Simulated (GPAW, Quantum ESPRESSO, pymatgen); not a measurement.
# HgSe: relaxed cells against the measured structure, part 2 of 2

The experiment: a structure determination of HgSe (Inorganic Materials (USSR) (see: Izv.Akad.Nauk, Neorg.Mater.) 4 30 1968; from the Crystallography Open Database) gives coordinates of symmetry F-43m and, in the standard setting, a = 6.0780 Å; the temperature isn't stated. The entry comes from a compilation or from a paper whose title names another subject. Of 2 other database entries left by a screen for date, conditions and known doubts (one for each paper, copies merged, outliers from papers on other subjects dropped), 2 agree within 0.3 % on the edges; their volumes differ by -0.3 to +0.3 %. The runs start from another database entry of the same phase, one of these (a = 6.0720 Å). The calculations give a static lattice, without the thermal and zero-point expansion that the measured cell holds, so a cell somewhat smaller than measured can be the better one. How near does each level of theory come, and at what cost?

Plane-wave DFT relaxations.

So far, conv a (Å): step 2 (PBE, the base run (Quantum ESPRESSO, GBRV 1.5 ultrasoft)) 6.26; step 3 (PBEsol) 6.14; step 4 (LDA) 6.07; step 5 (vdW-DF-cx) 6.17.

**6. rev-vdW-DF2**

Level of this step: DFT, rev-vdW-DF2, plane waves, GBRV 1.5 ultrasoft potentials, scalar-relativistic, no spin, cell and ions relaxed at zero pressure, no thermal or zero-point expansion (Quantum ESPRESSO).

rev-vdW-DF2 pairs the second vdW-DF kernel with a softer exchange; it runs on the PBE potentials.

File pw.in:

```
&control
  calculation = 'vc-relax'
  pseudo_dir = './'
  outdir = './tmp'
  disk_io = 'none'
  tstress = .true.
  tprnfor = .true.
  forc_conv_thr = 3.89e-04
  etot_conv_thr = 1.0e-4
  nstep = 60
/
&system
  ibrav = 0
  nat = 2
  ntyp = 2
  ecutwfc = 40
  ecutrho = 240
  occupations = 'smearing'
  smearing = 'fd'
  degauss = 0.00367
  input_dft = 'vdw-df2-b86r'
/
&electrons
  conv_thr = 1.0e-08
  mixing_beta = 0.4
  electron_maxstep = 120
/
&ions
/
&cell
  press_conv_thr = 0.15
/
ATOMIC_SPECIES
  Hg 200.592 hg_pbe_v1.uspp.F.UPF
  Se 78.971 se_pbe_v1.uspp.F.UPF
CELL_PARAMETERS angstrom
  0.00000000 3.03600000 3.03600000
  3.03600000 0.00000000 3.03600000
  3.03600000 3.03600000 0.00000000
ATOMIC_POSITIONS crystal
  Hg 0.00000000 0.00000000 0.00000000
  Se 0.25000000 0.25000000 0.25000000
K_POINTS automatic
  8 8 8 0 0 0
```

Run with:

```console
> OMP_NUM_THREADS=1 mpirun -n 4 pw.x -nk 4 -in pw.in > pw.x.log
```

Log:

```text
[banner, memory and clock lines left out]
Program PWSCF v.7.5 starts

          URL

     IMPORTANT: XC functional enforced from input :
     Exchange-correlation= VDW-DF2-B86R
                           (   1   4  26   0   2   0   0)
     Any further DFT definition will be discarded
     Please, verify this is what you really want

     Message from routine setup:
     using ibrav=0 with symmetry is DISCOURAGED, use correct ibrav instead

[...]
0.00000000   0.00000000   0.00000112            0.00        0.00        0.16

     Message from routine punch:
     Nothing written, as per user request (disk_io='none')

     [... timings left out ...]
Note: The following floating-point exceptions are signalling: IEEE_UNDERFLOW_FLAG
Note: The following floating-point exceptions are signalling: IEEE_UNDERFLOW_FLAG
Note: The following floating-point exceptions are signalling: IEEE_UNDERFLOW_FLAG
Note: The following floating-point exceptions are signalling: IEEE_UNDERFLOW_FLAG
[key lines of the parts left out:]
!    total energy              =    -151.38521322 Ry
the Fermi energy is     5.4319 ev
convergence has been achieved in  10 iterations
```

The job ended after 41 s (4 MPI ranks of Arm Neoverse V2, shared host; peak memory 0.57 GiB; 2.8 min of CPU time).

Conventional cell: a = 6.2181 Å (+2.31 %); volume 30.053 Å³ an atom.

rev-vdW-DF2: volume error +7.1 %, against +9.5 % for PBE; the edges move by 0.75 % at most.

**7. PBE (GPAW)**

Another program, GPAW, with other potentials tests how much of the PBE result belongs to the implementation.

File run.py:

```python
from ase import Atoms
from ase.constraints import FixSymmetry
from ase.filters import FrechetCellFilter
from ase.optimize import BFGS
from ase.parallel import parprint
from gpaw import GPAW, PW, FermiDirac

atoms = Atoms(["Hg", "Se"],
              cell=[[0.0, 3.036, 3.036], [3.036, 0.0, 3.036], [3.036, 3.036, 0.0]],
              scaled_positions=[[0.0, 0.0, 0.0], [0.25, 0.25, 0.25]],
              pbc=True)
atoms.calc = GPAW(mode=PW(700), xc="PBE", kpts={"size": (8, 8, 8), "gamma": True},
                  occupations=FermiDirac(0.05), convergence={"density": 1e-6}, maxiter=150, txt="gpaw.txt")
atoms.set_constraint(FixSymmetry(atoms))
opt = BFGS(FrechetCellFilter(atoms), trajectory="relax.traj")
done = opt.run(fmax=0.01, steps=60)
parprint("converged:", done)
parprint("cell:", atoms.cell.cellpar().round(5))
parprint("pressure (GPa): %.3f" % (-atoms.get_stress()[:3].mean() * 160.21766))
```

Run with:

```console
> OMP_NUM_THREADS=1 mpirun -n 4 gpaw python run.py > run.log
```

Log:

```text
Step     Time          Energy          fmax
BFGS:    0 --:--:--       -4.810910        0.922748
BFGS:    1 --:--:--       -4.843293        0.712912
BFGS:    2 --:--:--       -4.895671        0.083285
BFGS:    3 --:--:--       -4.896501        0.008977
converged: True
cell: [ 4.43293  4.43293  4.43293 60.      60.      60.     ]
pressure (GPa): 0.047
```

Hardware: 4 MPI ranks.

Conventional cell: a = 6.2691 Å (+3.14 %); volume 30.798 Å³ an atom.

PBE (GPAW): volume error +9.7 %, against +9.5 % for PBE; the edges move by 0.07 % at most.

**8. PBE-D3(BJ)**

Semilocal functionals miss long-range dispersion, so an attractive term is added, which should shrink the cell.

Edit pw.in of step 6 so:

```diff
@@ -20,3 +20,5 @@
   degauss = 0.00367
-  input_dft = 'vdw-df2-b86r'
+  vdw_corr = 'dft-d3'
+  dftd3_version = 4
+  dftd3_threebody = .false.
 /
```

Run with:

```console
> OMP_NUM_THREADS=1 mpirun -n 4 pw.x -nk 4 -in pw.in > pw.x.log
```

Log:

```text
[banner, memory and clock lines left out]
Program PWSCF v.7.5 starts

          URL

     Message from routine setup:
     using ibrav=0 with symmetry is DISCOURAGED, use correct ibrav instead

     G-vector sticks info

     bravais-lattice index     =            0
     lattice parameter (alat)  =       8.1136  a.u.
     unit-cell volume          =     377.6869 (a.u.)^3
     number of atoms/cell      =            2
[...]
Total force =     0.000000     Total SCF correction =     0.000000

     Computing stress (Cartesian axis) and pressure

          total   stress  (Ry/bohr**3)                   (kbar)     P=        0.02
[...]
0.00000000   0.00000017   0.00000000            0.00        0.02        0.00
   0.00000000   0.00000000   0.00000017            0.00        0.00        0.02

     Message from routine punch:
     Nothing written, as per user request (disk_io='none')

     [... timings left out ...]
[key lines of the parts left out:]
!    total energy              =    -151.45580677 Ry
the Fermi energy is     5.8106 ev
convergence has been achieved in  10 iterations
```

It took 19 s on 4 MPI ranks; peak memory 0.41 GiB; 75 s of CPU time.

Conventional cell: a = 6.1778 Å (+1.64 %); volume 29.472 Å³ an atom.

PBE-D3(BJ): volume error +5.0 %, against +9.5 % for PBE; the edges move by 1.39 % at most.

**9. All runs together**

```csv
run,Δa (%),ΔV (%),wall time
PBE,+3.08,+9.5,22 s
PBEsol,+1.00,+3.0,19 s
LDA,-0.13,-0.4,12 s
vdW-DF-cx,+1.46,+4.4,40 s
rev-vdW-DF2,+2.31,+7.1,41 s
PBE (GPAW),+3.14,+9.7,-
PBE-D3(BJ),+1.64,+5.0,19 s
```

Quantum ESPRESSO times are on 4 MPI ranks of Arm Neoverse V2, shared host.

**10. Results**

| Quantity | Value |
| --- | --- |
| measured volume | 28.067 Å³ an atom |
| range over the levels shown, base settings | -0.4 to +9.5 % |
| a, LDA | 6.0704 Å (measured 6.0780 Å) |

**Reading.** Among the levels shown here at base settings, second runs of a level in another program or with other potentials apart, nearest the measured volume is LDA (-0.4 %) and furthest PBE (+9.5 %). Thermal and zero-point motion add to the measured volume, from a few tenths of a percent in stiff or open networks to a few percent in soft salts, soft metals and crystals of the lightest elements, and a static lattice lacks it, so the fair target lies somewhat below the measured value, by an amount that wasn't calculated. The other entries differ from the reference by up to 0.3 % in volume. The order among levels that lie close together is therefore not settled, and convergence was looked at for the base level at most. LDA and PBE bracket the measured volume, as they mostly do. Dispersion changes the volume by -4.5 points in PBE-D3(BJ). PBE (GPAW) lands +0.2 points from the PBE run in Quantum ESPRESSO; its own cutoff and mesh weren't tested. No run shown here has spin-orbit coupling, which can matter for elements this heavy. Among the Quantum ESPRESSO levels shown, wall times run from 12 s (LDA) to 41 s (rev-vdW-DF2); they depend on the number of relaxation steps and on a shared host as well as on the functional. The series held 12 more runs that this account leaves out, of which 2 used unsound settings on purpose. Further levels at base settings are among them, so «nearest», «furthest» and the ranges hold for the levels shown alone.

[Logs are printed without paths, hosts, clocks, repeated set-up lines and the standing remarks that a program may print on its own settings, such as how far it seeks lower states.]

[Hosts, paths, dates, database ids (printed as entryN), source tags and the programs' standing remarks are cut or masked in the printed files.]

[Quantum ESPRESSO's closing line is left out.]
